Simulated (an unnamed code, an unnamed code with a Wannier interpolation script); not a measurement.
# Settings in Wannier-interpolated G0W0: MgF2 (Sellaite)

How do the Wannier model and the GW settings move the interpolated bands of MgF2 (Sellaite)?

Calculated with the unnamed code; maximally localised Wannier functions, PBE, plane waves, PAW.

### Step 1. Starting point

The structure is tetragonal, space group P4_2/mnm (No. 136). Conventional cell: a = 4.625 Å, b = 4.625 Å, c = 3.052 Å, α = 90.00°, β = 90.00°, γ = 90.00°. Nearest to Mg lie 6 F at 1.98 to 2.00 Å. Nearest to F lie 3 Mg at 1.98 to 2.00 Å. Farther neighbours and most contacts between anions are not listed.

The cell and positions come from the Crystallography Open Database and are kept as given unless a step says otherwise. The default PAW set here is soft_2. Its files were made with PBE.

### Step 2. Wannier model on 8×8×12

Localised functions give a small Hamiltonian that interpolates between mesh points at no cost.

input.yaml reads:

```yaml
crystal:
  lattice:
    - [4.625, 0.0, 0.0]
    - [0.0, 4.625, 0.0]
    - [0.0, 0.0, 3.052]
  atoms:
    - { symbol: Mg, position: [0.0, 0.0, 0.0] }
    - { symbol: Mg, position: [0.5, 0.5, 0.5] }
    - { symbol: F, position: [0.303, 0.303, 0.0] }
    - { symbol: F, position: [0.197, 0.803, 0.5] }
    - { symbol: F, position: [0.697, 0.697, 0.0] }
    - { symbol: F, position: [0.803, 0.197, 0.5] }
kpoints:
  mp_grid: { grid: [4, 4, 6] }
hamiltonian:
  xc: pbe
scf:
  occupations: { method: fixed }
  n_extra_bands: 34
output:
  wannier:
    kmesh: [8, 8, 12]
    projections: [{ species: F, l: p, shell: 2 }, { species: Mg, l: s, shell: 3 }]
    minimise: true
    write_hr: true
    seedname: w
    conv_tol: 1.0e-07
    max_iter: 4000
    disentanglement:
      window: [-1.77, 18.93]
      frozen_window: [-1.77, 11.97]
      conv_tol: 1.0e-08
```

On the command line:

```sh
$ dft run input.yaml --threads 3 --pin off --max-ram 92160MiB --backend cuda --events-out ev --progress --plain --runs-dir out --devices 1 --max-vram 13GiB
```

Numbers of over 12 decimals in the logs are rounded to 6 here.

What it wrote:

```text
scf.n_extra_bands = 34 over 24 filled bands (N_el = 48.0): the run solves 58 bands
GPUs: using 1 of 1 available (devices: 1).
Engine: dft, x86_64-unknown-linux-gnu
Pseudopotentials: kind: paw
Pseudopotential: Mg, paw, valence charge 10, recommended cutoff 420 eV (normal), Mg.paw
Pseudopotential: F, paw, valence charge 7, recommended cutoff 420 eV (normal), F.paw
Functional definition: PBE
  parameter kappa = 0.804
  parameter beta = 0.066725
  exchange = pbe_x(kappa = kappa, mu = beta*pi^2/3)
  correlation = pbe_c(beta = beta)
device memory: the entry about to start is reckoned to put 1.4 GiB on a device that reports 76.0 GiB free (of which the cap on the GPU budget leaves the run 13.0 GiB)
GPU FFT provider: cuFFT
GPU libraries: cuBLAS 13.8.2, cuFFT 12.4.0, cuSOLVER 12.3.4
Crystal: 6 atoms, lattice volume = 65.284 Å³
Basis set: ecut = 420 eV, 1259 PW (Γ)
Bands: 58, of which v1, the nominal top of the filled ones, is band 24 counted from 1 (23 counted from 0)
Symmetry: 16 space group operations
Space group: P42/mnm (ITA 136), of the structure as read, at distance tolerance 4.0e-5 Å
k-points: 24 of 96
Non-local potential: Mg, projectors of the file, l = 0: 3, l = 1: 2, l = 2: 1
Non-local potential: F, projectors of the file, l = 0: 2, l = 1: 2, l = 2: 1
PAW form: soft (Blöchl's): semilocal exchange-correlation on the pseudo side does not see the compensation charge
PAW one-centre angular grid: Mg, 110 points (default); XC on 64 Gauss nodes
PAW one-centre angular grid: F, 110 points (default); XC on 64 Gauss nodes
Initial density: superposition of atomic densities (neutral atoms: chi_scale 0, normalization atom), corrected by the library's trained network
Initial wavefunctions: pseudopotential atomic-orbital guess
GPU buffer pool allocated for 24576 grid points (all kernels)
GPU transforms: local potential and band sums: pruned to the plane-wave sphere, on 32×32×24
Functional: x = pbe(κ = 0.804, μ = 0.219515), c = pbe(β = 0.066725)
SCF iter   1: F=—  HF=-7091.069788 eV  |F-HF|=—  |Δ(HF+E_count)|=         —  Δρ=6.78e-4  dr2=1.76e-4  ethr=1.77e-3  ⟨swp⟩=4.0  Hψ=4949  notcnv=0  defer=743
preconditioner: auto → Resta (q_TF=auto, 2.592 Å⁻¹)  ε∞=1.7  [insulator: Δε(μ)=7.128 eV  Ē_g=31.268 eV  n_scr=18 (ndim 8)  ℏωp=26.0 eV  f_vac=0.092  ε∞_Penn≈1.7]
SCF iter   2: F=—  HF=-7091.069915 eV  |F-HF|=—  |Δ(HF+E_count)|=   1.27e-4  Δρ=3.88e-4  dr2=6.64e-5  ethr=3.66e-7  ⟨swp⟩=2.1  Hψ=2200  notcnv=0  defer=766
SCF iter   3: F=—  HF=-7091.070342 eV  |F-HF|=—  |Δ(HF+E_count)|=   4.27e-4  Δρ=2.75e-4  dr2=2.74e-5  ethr=1.38e-7  ⟨swp⟩=2.0  Hψ=1298  notcnv=0  defer=766
SCF iter   4: F=—  HF=-7091.070334 eV  |F-HF|=—  |Δ(HF+E_count)|=   7.36e-6  Δρ=3.43e-5  dr2=4.40e-7  ethr=5.71e-8  ⟨swp⟩=2.1  Hψ=1009  notcnv=0  defer=766
iter 5 did not close the SCF: its close was put off for the readings that it lacked (scf_convergence_deferred on its scf_iter line)
SCF iter   5: F=-7091.070335 eV  HF=-7091.070335 eV  |F-HF|=1.45e-7  |Δ(HF+E_count)|=   2.87e-7  Δρ=1.49e-5  dr2=7.13e-8  ethr=9.16e-10  ⟨swp⟩=2.0  Hψ=1131  notcnv=0  defer=766
SCF iter   6: F=-7091.070335 eV  HF=-7091.070335 eV  |F-HF|=2.08e-10  |Δ(HF+E_count)|=   1.75e-7  Δρ=4.19e-6  dr2=5.57e-9  ethr=1.48e-10  ⟨swp⟩=10.7  Hψ=9805  notcnv=0
SCF 1 converged in 6 iterations: F = -7091.070335 eV  dr2 = 5.57e-9
[...]
device memory: the entry about to start is reckoned to put 1.5 GiB (of the 1.6 GiB reckoned in all, the device holds 0.1 GiB already) on a device that reports 76.2 GiB free (of which the cap on the GPU budget leaves the run 12.9 GiB)
NSCF: frozen V_eff on 24 k-points, pencils in batches of 32, up to order 232
[...]
device memory: the entry about to start is reckoned to put 1.7 GiB on a device that reports 75.6 GiB free (of which the cap on the GPU budget leaves the run 13.0 GiB)
NSCF: frozen V_eff on 109 k-points
the Wannier pass solved 109 of the 768 points of its mesh, and has the states at the others by symmetry: states obtained by the crystal's operations at points that were solved too leave a residual of 2.37e-13 eV (read by the count's bands and the next), within 6.67e-6 eV
SCF converged after 6 iterations
Free energy (F): -7091.070335 eV
Harris-Foulkes:  -7091.070335 eV  (|F-HF|=2.08e-10)
Internal energy: -7091.070335 eV  (E = F + TS)
E sigma→0 (E₀):  -7091.070335 eV
Fermi energy:    2.439567 eV
--- Per-component energies (eV) ---
  E_band       = -818.076062
  E_kinetic    = 987.640744
  E_local      = -5308.388771  (includes V_loc(G=0)·N_el)
  E_nonlocal   = 483.940554
  E_hartree    = 1914.121497
  E_xc         = -380.941326
  E_vxc        = -488.810388  (∫ρ·V_xc dr)
  E_paw        = -1387.886558  (= ΣΔE_a)
  E_vpaw       = -320.713177  (= ΣTr[D̂ρ^β])
  E_aug_tail   = 0.008348  (compensation charges beyond the density's cutoff)
  E_ewald      = -3399.564823
  E_smearing   = -0.000000  (= −TS)
  E_closure    = 0.000000  (closes the sum)
  Σ components = -7091.070335   (vs F -7091.070335, Δ=0.00e0)
--- Band table (eV; the first three rows and the last of 24) ---
  k-point 0: bands = [... 20 lower, 1.7170, 2.1202, 2.1202, 2.4396, 9.5742, 14.7310, 14.7310, 16.2111, ... 30 higher]
  k-point 1: bands = [... 20 lower, 1.2334, 2.0290, 2.0290, 2.3048, 10.3702, 15.3341, 15.3341, 16.5084, ... 30 higher]
  k-point 2: bands = [... 20 lower, 0.8512, 1.7869, 1.7869, 1.9039, 12.1960, 16.0854, 16.6421, 16.6421, ... 30 higher]
  k-point 23: bands = [... 20 lower, 1.8323, 1.8323, 1.9617, 1.9617, 15.7851, 15.7851, 15.7921, 15.7921, ... 30 higher]
Wannier search: line search 1 of at most 4000: gauge-dependent spread (as the search counts it) 0.6871655 Å², largest recent change 1.3e-1 Å² and fall left 3.6e-5 Å² against conv_tol 1.0e-7 Å², 0 stops escaped
```

It took 15 s on 1 × NVIDIA H100 80GB HBM3 (shared by 6 runs) with 3 threads of AMD EPYC 7R13 (Zen 3), shared host; peak memory 1.2 GiB.

This step gave:

```
gauge-invariant spread     : 14.57 Å²
diagonal spread            : 3.55e-4 Å²
off-diagonal spread        : 0.6862 Å²
total spread               : 15.25 Å²
least projectability       : -1.15e-16
localisation steps         : 8
disentanglement steps      : 63
r.m.s. interpolation error : 0.001884 eV
r.m.s. error near the gap  : 0.002320 eV
```

Near the gap the model misses directly solved bands by 2.3 meV r.m.s. and by 45 meV at most in the window tested. This tests the starting bands, not the corrections carried with them.

### Step 3. Wannier model on 4×4×6

input.yaml: that of step 2 with these lines changed.

```diff
@@ -21,3 +21,3 @@
   wannier:
-    kmesh: [8, 8, 12]
+    kmesh: [4, 4, 6]
     projections: [{ species: F, l: p, shell: 2 }, { species: Mg, l: s, shell: 3 }]
```

What it wrote:

```text
[...]
GPUs: using 1 of 1 available (devices: 1).
[...]
GPU FFT provider: cuFFT
GPU libraries: cuBLAS 13.8.2, cuFFT 12.4.0, cuSOLVER 12.3.4
Crystal: 6 atoms, lattice volume = 65.284 Å³
Basis set: ecut = 420 eV, 1259 PW (Γ)
Bands: 58, of which v1, the nominal top of the filled ones, is band 24 counted from 1 (23 counted from 0)
Symmetry: 16 space group operations
[...]
k-points: 24 of 96
[...]
GPU buffer pool allocated for 24576 grid points (all kernels)
[...]
SCF iter   1: F=—  HF=-7091.069788 eV  |F-HF|=—  |Δ(HF+E_count)|=         —  Δρ=6.78e-4  dr2=1.76e-4  ethr=1.77e-3  ⟨swp⟩=4.0  Hψ=4949  notcnv=0  defer=743
[...]
SCF iter   6: F=-7091.070335 eV  HF=-7091.070335 eV  |F-HF|=2.08e-10  |Δ(HF+E_count)|=   1.75e-7  Δρ=4.19e-6  dr2=5.57e-9  ethr=1.48e-10  ⟨swp⟩=10.7  Hψ=9805  notcnv=0
SCF 1 converged in 6 iterations: F = -7091.070335 eV  dr2 = 5.57e-9
[...]
NSCF: frozen V_eff on 24 k-points, pencils in batches of 32, up to order 232
[...]
SCF converged after 6 iterations
Free energy (F): -7091.070335 eV
[...]
Internal energy: -7091.070335 eV  (E = F + TS)
E sigma→0 (E₀):  -7091.070335 eV
Fermi energy:    2.439567 eV
[...]
--- Band table (eV; the first three rows and the last of 24) ---
  k-point 0: bands = [... 20 lower, 1.7170, 2.1202, 2.1202, 2.4396, 9.5742, 14.7310, 14.7310, 16.2111, ... 30 higher]
  k-point 1: bands = [... 20 lower, 1.2334, 2.0290, 2.0290, 2.3048, 10.3702, 15.3341, 15.3341, 16.5084, ... 30 higher]
  k-point 2: bands = [... 20 lower, 0.8512, 1.7869, 1.7869, 1.9039, 12.1960, 16.0854, 16.6421, 16.6421, ... 30 higher]
  k-point 23: bands = [... 20 lower, 1.8323, 1.8323, 1.9617, 1.9617, 15.7851, 15.7851, 15.7921, 15.7921, ... 30 higher]
[...]
WARN: <dir> 504 periodic images of 336 elements of H(R) lie 4.88e-4 to 1.95e-3 Å beyond their element's nearest image, near the 9.77e-4 Å window within which an element is shared among its images; whether they share it moves the interpolated H(k) by 3.2e-3 eV (Frobenius norm, root mean square over the Brillouin zone); at the model's own mesh points H(k) does not change
```

Elapsed: 8.5 s, on 1 × NVIDIA H100 80GB HBM3 (shared by 6 runs) with 3 threads; peak memory 0.96 GiB.

Numbers from this step:

| Property | Result |
| --- | --- |
| gauge-invariant spread | 12.77 Å² |
| diagonal spread | 5.92e-4 Å² |
| off-diagonal spread | 0.5407 Å² |
| total spread | 13.31 Å² |
| least projectability | 0.5504 |
| localisation steps | 8 |
| disentanglement steps | 111 |
| r.m.s. interpolation error | 0.004200 eV |
| r.m.s. error near the gap | 0.005135 eV |

Near the gap the model misses directly solved bands by 5.1 meV r.m.s. and by 71 meV at most in the window tested. This tests the starting bands, not the corrections carried with them.

Frozen up to 9.53 eV; above it the model need not follow the bands. Electronic bands along the path, in eV, zero at the valence-band top; v1 is the highest filled band, c1 the lowest empty one:

| point | v4 | v3 | v2 | v1 | c1 | c2 |
| --- | --- | --- | --- | --- | --- | --- |
| Γ | -0.72 | -0.32 | -0.32 | 0.00 | 7.13 | 14.51 |
| halfway | -0.82 | -0.80 | -0.36 | -0.15 | 7.88 | 12.48 |
| X | -0.97 | -0.97 | -0.38 | -0.38 | 9.54 | 9.54 |
| halfway | -1.06 | -1.06 | -0.51 | -0.51 | 10.20 | 10.20 |
| M | -0.94 | -0.94 | -0.77 | -0.77 | 11.25 | 11.25 |
| halfway | -1.06 | -0.88 | -0.49 | -0.27 | 8.52 | 11.90 |
| Γ | -0.72 | -0.32 | -0.32 | 0.00 | 7.13 | 14.51 |
| halfway | -1.60 | -0.52 | -0.52 | -0.30 | 8.70 | 14.87 |
| Z | -1.15 | -1.15 | -0.85 | -0.85 | 12.72 | 12.72 |
| halfway | -0.94 | -0.94 | -0.76 | -0.76 | 13.21 | 13.21 |
| R | -0.73 | -0.73 | -0.66 | -0.66 | 13.79 | 13.79 |
| halfway | -0.71 | -0.71 | -0.57 | -0.57 | 13.86 | 13.86 |
| A | -0.61 | -0.61 | -0.48 | -0.48 | 14.04 | 14.04 |
| halfway | -0.87 | -0.76 | -0.70 | -0.69 | 13.30 | 13.68 |
| Z | -1.15 | -1.15 | -0.85 | -0.85 | 12.72 | 12.72 |
| jump to X | -0.97 | -0.97 | -0.38 | -0.38 | 9.54 | 9.54 |
| halfway | -0.92 | -0.92 | -0.47 | -0.47 | 11.16 | 11.16 |
| R | -0.73 | -0.73 | -0.66 | -0.66 | 13.79 | 13.79 |
| jump to M | -0.94 | -0.94 | -0.77 | -0.77 | 11.25 | 11.25 |
| halfway | -0.69 | -0.69 | -0.62 | -0.62 | 12.25 | 12.25 |
| A | -0.61 | -0.61 | -0.48 | -0.48 | 14.04 | 14.04 |

The same for Kohn-Sham, solved directly:

```csv
point,v4,v3,v2,v1,c1,c2
Γ,-0.72,-0.32,-0.32,0.00,7.13,12.29
X,-0.97,-0.97,-0.38,-0.38,9.54,9.54
M,-0.94,-0.94,-0.77,-0.77,11.25,11.25
Γ,-0.72,-0.32,-0.32,0.00,7.13,12.29
Z,-1.15,-1.15,-0.85,-0.85,11.87,11.87
R,-0.73,-0.73,-0.66,-0.66,12.78,12.78
A,-0.61,-0.61,-0.48,-0.48,13.35,13.35
Z,-1.15,-1.15,-0.85,-0.85,11.87,11.87
X,-0.97,-0.97,-0.38,-0.38,9.54,9.54
R,-0.73,-0.73,-0.66,-0.66,12.78,12.78
M,-0.94,-0.94,-0.77,-0.77,11.25,11.25
A,-0.61,-0.61,-0.48,-0.48,13.35,13.35
```

### Step 4. A faulty Wannier input

input.yaml: that of step 3 with these lines changed.

```diff
@@ -27,3 +27,3 @@
     conv_tol: 1.0e-07
-    max_iter: 4000
+    max_iter: 3
     disentanglement:
```

On the command line:

```sh
$ dft run input.yaml --threads 3 --pin off --max-ram 92160MiB --backend cpu --events-out ev --progress --plain --runs-dir out
```

What it wrote:

```text
Error: invalid value for `output.wannier.max_iter`: must be ≥ 5; got 3
```

Elapsed: 0.08 s, on 3 threads; peak memory 0.077 GiB.

The program refused the input before any cycle.

The program's message: “Error: invalid value for `output.wannier.max_iter`: must be ≥ 5; got 3”

The fault put into this input: too few iterations.

### Step 5. G0W0: 4×4×6 mesh, 272 empty bands, screening to 150 eV

Now the one-shot GW correction: screening in the RPA, then the self-energy of the levels asked for.

This step: G0W0 on PBE, plane waves, PAW.

input.yaml, the sections that differ from step 4:

```yaml
scf:
  occupations: { method: fixed }
gw:
  n_empty_bands: 272
  ecut_chi: 150.0
  qp_bands: [v12, c2]
  screening: { model: contour_deformation }
# crystal, kpoints, hamiltonian: as in step 4
# output: removed
```

On the command line:

```sh
$ dft run input.yaml --threads 3 --pin off --max-ram 92160MiB --backend cuda --events-out ev --progress --plain --runs-dir out --devices 1 --max-vram 13GiB
```

What it wrote:

```text
GPUs: using 1 of 1 available (devices: 1).
[...]
GPU FFT provider: cuFFT
GPU libraries: cuBLAS 13.8.2, cuFFT 12.4.0, cuSOLVER 12.3.4
Crystal: 6 atoms, lattice volume = 65.284 Å³
Basis set: ecut = 420 eV, 1259 PW (Γ)
Bands: 30, of which v1, the nominal top of the filled ones, is band 24 counted from 1 (23 counted from 0)
Symmetry: 16 space group operations
[...]
k-points: 24 of 96
[...]
23    16     -0.5718   -28.3517     5.1564   -20.0423  0.8138    -3.8307    -3.7247  root ?
[...]
23    23      1.9617   -31.9679     5.2692   -23.9432  0.8174    -0.8570    -0.7938  root
    23    24      1.9617   -31.9679     5.2692   -23.9432  0.8174    -0.8570    -0.7938  root
    23    25     15.7851    -7.2288    -3.7987   -13.0602  0.8857    17.8392    17.8177  root
    23    26     15.7851    -7.2288    -3.7987   -13.0602  0.8857    17.8392    17.8177  root
[key lines of the parts left out:]
SCF converged after 6 iterations
Free energy (F): -7091.070335 eV
Fermi energy:    2.439549 eV
```

Elapsed: 22 s, on 1 × NVIDIA H100 80GB HBM3 (shared by 6 runs) with 3 threads; peak memory 1.3 GiB; 35 s of CPU time.

The G0W0 gap on the mesh is 11.315 eV.

(Part 1 of 2 ends here.)

[Paths, hosts, dates, memory and timing lines, banners, echoed tables and standing remarks are left out of the program output.]

[Logs are printed without paths, hosts, clocks, repeated set-up lines and the standing remarks that a program may print on its own settings, such as how far it seeks lower states.]

[Runs of the session that timed out or met a known fault of the program may be left out.]

[Hosts, paths, dates, database ids (printed as entryN), source tags and the programs' standing remarks are cut or masked in the printed files.]
